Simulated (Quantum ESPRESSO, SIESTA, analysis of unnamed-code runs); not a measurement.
**CaF2 (Fm-3m):V_F, a ladder of methods on one cell (SIESTA)**

We place the charge-transition levels of V_F in CaF2 (Fm-3m) with atom-centred orbitals, then repeat the energies at other levels of method to see what holds. Model: a cell of 81 host atoms with 1 F taken out.

Main program and level: SIESTA 5.4.2; SIESTA numerical-orbital DFT, PBEsol, DZP basis, PseudoDojo 0.4.1 potentials converted to PSML; charged supercells in a uniform background, point-charge correction with alignment at far sites.

## (1) Starting point

The cell holds 80 atoms: 27 Ca and 53 F. Its edges and angles: a = 11.690 Å, b = 11.690 Å, c = 11.690 Å, α = 60.0°, β = 60.0°, γ = 60.0°. It derives from CaF2 (space group Fm-3m). Nearest the centre at fractional (0.417, 0.417, 0.417): Ca66 at 2.39 Å, Ca42 at 2.39 Å, Ca48 at 2.39 Å, Ca40 at 2.39 Å, F29 at 2.76 Å, F5 at 2.76 Å, F11 at 2.76 Å, F14 at 2.76 Å.

Structure file:

```xyz
80
Lattice="0.0005 8.2661 8.2661 8.2661 0.0005 8.2661 8.2661 8.2661 0.0005" Properties=species:S:1:pos:R:3 pbc="T T T"
Ca    0.0000    0.0000    0.0000
F     4.1332    4.1332    4.1332
F     1.3777    1.3777    1.3777
Ca    2.7554    2.7554    0.0002
F     6.8886    6.8886    4.1333
F     4.1331    4.1331    1.3779
Ca    5.5108    5.5108    0.0003
F     9.6439    9.6439    4.1335
F     6.8885    6.8885    1.3780
Ca    2.7554    0.0002    2.7554
F     6.8886    4.1333    6.8886
F     4.1331    1.3779    4.1331
Ca    5.5108    2.7555    2.7555
F     9.6439    6.8887    6.8887
F     6.8885    4.1333    4.1333
Ca    8.2661    5.5109    2.7557
F    12.3993    9.6441    6.8889
F     9.6439    6.8886    4.1334
Ca    5.5108    0.0003    5.5108
F     9.6439    4.1335    9.6439
F     6.8885    1.3780    6.8885
Ca    8.2661    2.7557    5.5109
F    12.3993    6.8889    9.6441
F     9.6439    4.1334    6.8886
Ca   11.0215    5.5111    5.5111
F    15.1547    9.6443    9.6443
F    12.3992    6.8888    6.8888
Ca    0.0002    2.7554    2.7554
F     4.1333    6.8886    6.8886
F     1.3779    4.1331    4.1331
Ca    2.7555    5.5108    2.7555
F     6.8887    9.6439    6.8887
F     4.1333    6.8885    4.1333
Ca    5.5109    8.2661    2.7557
F     9.6441   12.3993    6.8889
F     6.8886    9.6439    4.1334
Ca    2.7555    2.7555    5.5108
F     6.8887    6.8887    9.6439
F     4.1333    4.1333    6.8885
Ca    5.5109    5.5109    5.5109
F     9.6441    9.6441    9.6441
Ca    8.2663    8.2663    5.5111
F    12.3995   12.3995    9.6443
F     9.6440    9.6440    6.8888
Ca    5.5109    2.7557    8.2661
F     9.6441    6.8889   12.3993
F     6.8886    4.1334    9.6439
Ca    8.2663    5.5111    8.2663
F    12.3995    9.6443   12.3995
F     9.6440    6.8888    9.6440
Ca   11.0217    8.2664    8.2664
F    15.1549   12.3996   12.3996
F    12.3994    9.6442    9.6442
Ca    0.0003    5.5108    5.5108
F     4.1335    9.6439    9.6439
F     1.3780    6.8885    6.8885
Ca    2.7557    8.2661    5.5109
F     6.8889   12.3993    9.6441
F     4.1334    9.6439    6.8886
Ca    5.5111   11.0215    5.5111
F     9.6443   15.1547    9.6443
F     6.8888   12.3992    6.8888
Ca    2.7557    5.5109    8.2661
F     6.8889    9.6441   12.3993
F     4.1334    6.8886    9.6439
Ca    5.5111    8.2663    8.2663
F     9.6443   12.3995   12.3995
F     6.8888    9.6440    9.6440
Ca    8.2664   11.0217    8.2664
F    12.3996   15.1549   12.3996
F     9.6442   12.3994    9.6442
Ca    5.5111    5.5111   11.0215
F     9.6443    9.6443   15.1547
F     6.8888    6.8888   12.3992
Ca    8.2664    8.2664   11.0217
F    12.3996   12.3996   15.1549
F     9.6442    9.6442   12.3994
Ca   11.0218   11.0218   11.0218
F    15.1550   15.1550   15.1550
F    12.3995   12.3995   12.3995
```

The host's dielectric constants go in as inputs: 2.32 for the electrons alone, 8.09 with the ions, from a response run on this crystal (DFPT, PBEsol, Quantum ESPRESSO) at that run's own cell.

The cell's shortest repeat is 11.7 Å.

The primitive cell was relaxed at this level beforehand, to 41.83 Å³.

The defect-free supercell was relaxed beforehand, from displaced atoms: they ended at most 0.01 Å from the sites they started about, so the symmetric structure holds.

## (2) Band edges

Levels are counted from the valence top, which comes from the unit cell, dense mesh; the energy of the host comes from the defect-free supercell at the defects' own k-points, so that the host's part of the sampling error cancels.

Input file host.fdf:

```
SystemName                      CaF2
SystemLabel                     host
NumberOfSpecies                 2
NumberOfAtoms                   3
%block ChemicalSpeciesLabel
  1   20 Ca
  2    9 F
%endblock ChemicalSpeciesLabel
LatticeConstant                 1.0 Ang
%block LatticeVectors
     0.000158000     2.755377000     2.755377000
     2.755377000     0.000158000     2.755377000
     2.755377000     2.755377000     0.000158000
%endblock LatticeVectors
AtomicCoordinatesFormat         Fractional
%block AtomicCoordinatesAndAtomicSpecies
     0.000000000     0.000000000     0.000000000  1
     0.750001270     0.750001270     0.750001270  2
     0.249998730     0.249998730     0.249998730  2
%endblock AtomicCoordinatesAndAtomicSpecies
%block kgrid.MonkhorstPack
   10   0   0  0.00
    0  10   0  0.00
    0   0  10  0.00
%endblock kgrid.MonkhorstPack
XC.Functional                   GGA
XC.Authors                      PBEsol
PAO.BasisSize                   DZP
PAO.EnergyShift                 0.005 Ry
Mesh.Cutoff                     300 Ry
OccupationFunction              FD
ElectronicTemperature           0.01 eV
MaxSCFIterations                150
SCF.MustConverge                true
SCF.Mixer.Method                Pulay
SCF.Mixer.Weight                0.2
SCF.Mixer.History               10
SCF.DM.Tolerance                1.0e-4
SCF.H.Tolerance                 1.0e-3 eV
WriteForces                     true
Charge.Mulliken                 end
```

Started as:

```bash
$ OMP_NUM_THREADS=1 siesta host.fdf > host.out
```

The program printed:

```text
Version         : 5.4.2

                           ***********************
                           *  WELCOME TO SIESTA  *
                           ***********************

[...]
reinit: Reading from file host.fdf

reinit: -----------------------------------------------------------------------
reinit: System Name: CaF2
reinit: -----------------------------------------------------------------------
reinit: System Label: host
reinit: -----------------------------------------------------------------------

initatom: Reading input for the pseudopotentials and atomic orbitals ----------
Species number:   1 Atomic number:   20 Label: Ca
Species number:   2 Atomic number:    9 Label: F

[... pseudopotential checks and orbital generation ...]

prinput: Basis input

PAO.BasisType split

%block ChemicalSpeciesLabel
    1   20 Ca                      # Species index, atomic number, species label
    2    9 F                       # Species index, atomic number, species label
%endblock ChemicalSpeciesLabel

%block PAO.Basis                 # Define Basis set
# WARNING: This information might be incomplete!
[...]
(Free)E + p*V (eV/cell)    -2393.3425
Target enthalpy (eV/cell)    -2393.3385
[...]
siesta: Final energy (eV):
siesta:  Band Struct. =    -510.388188
siesta:       Kinetic =    1243.194237
siesta:       Hartree =     615.950871
siesta:         Exch. =    -461.727381
siesta:         Corr. =     -33.750327
siesta:   Exch.-corr. =    -495.477708
siesta:  Ion-electron =   -2459.297160
siesta:       Ion-ion =   -1297.708697
siesta:         Total =   -2393.338457
siesta:         Fermi =      -6.660017
[...]
siesta: Stress tensor (static) (eV/Ang**3):
siesta:     0.000095   -0.000019   -0.000019
siesta:    -0.000019    0.000095   -0.000019
siesta:    -0.000019   -0.000019    0.000095
[...]
siesta: Cell volume =         41.834610 Ang**3
[...]
siesta: Pressure (static):
siesta:                Solid            Molecule  Units
siesta:          -0.00000104         -0.00000112  Ry/Bohr**3
siesta:          -0.00009549         -0.00010248  eV/Ang**3
siesta:          -0.15299690         -0.16419785  kBar
[...]
mulliken: Qtot =       24.000

Mulliken Atomic Populations:
Atom #   charge [q] valence [e]  Species
     1     1.298671    8.701329  Ca
     2    -0.649335    7.649335  F
     3    -0.649335    7.649335  F
 Total     0.000000

Job completed
```

It took 11 s on 1 MPI rank of Intel Xeon Gold 6455B (Sapphire Rapids), shared host; peak memory 0.2 GiB.

The gap at this level is 6.52 eV.

Test of the sampling: at one point at (¼, ¼, ¼) the host's energy lies 1 meV an atom below its value on the primitive cell's dense mesh, close enough for the relaxations.

[end of part 1 of 3]

[Logs are printed without paths, hosts, clocks, repeated set-up lines and the standing remarks that a program may print on its own settings, such as how far it seeks lower states.]

[Hosts, paths, dates, database ids (printed as entryN), source tags and the programs' standing remarks are cut or masked in the printed files.]

[For some hosts the program warned that the k-mesh of the response run may be too coarse for force constants and the static dielectric constant; such warnings are not shown here.]

[Charge tables in the logs are Mulliken or Hirshfeld populations, whose sizes and signs can differ; where basis functions stand at a vacancy, SIESTA counts their charge against the missing atom's valence.]

[In relaxation paths of CP2K, step 0 can be the structure after the first move, since the trajectory file begins there, and the last row can be the final structure solved once more.]

[This study's Quantum ESPRESSO runs used version 7.5.]
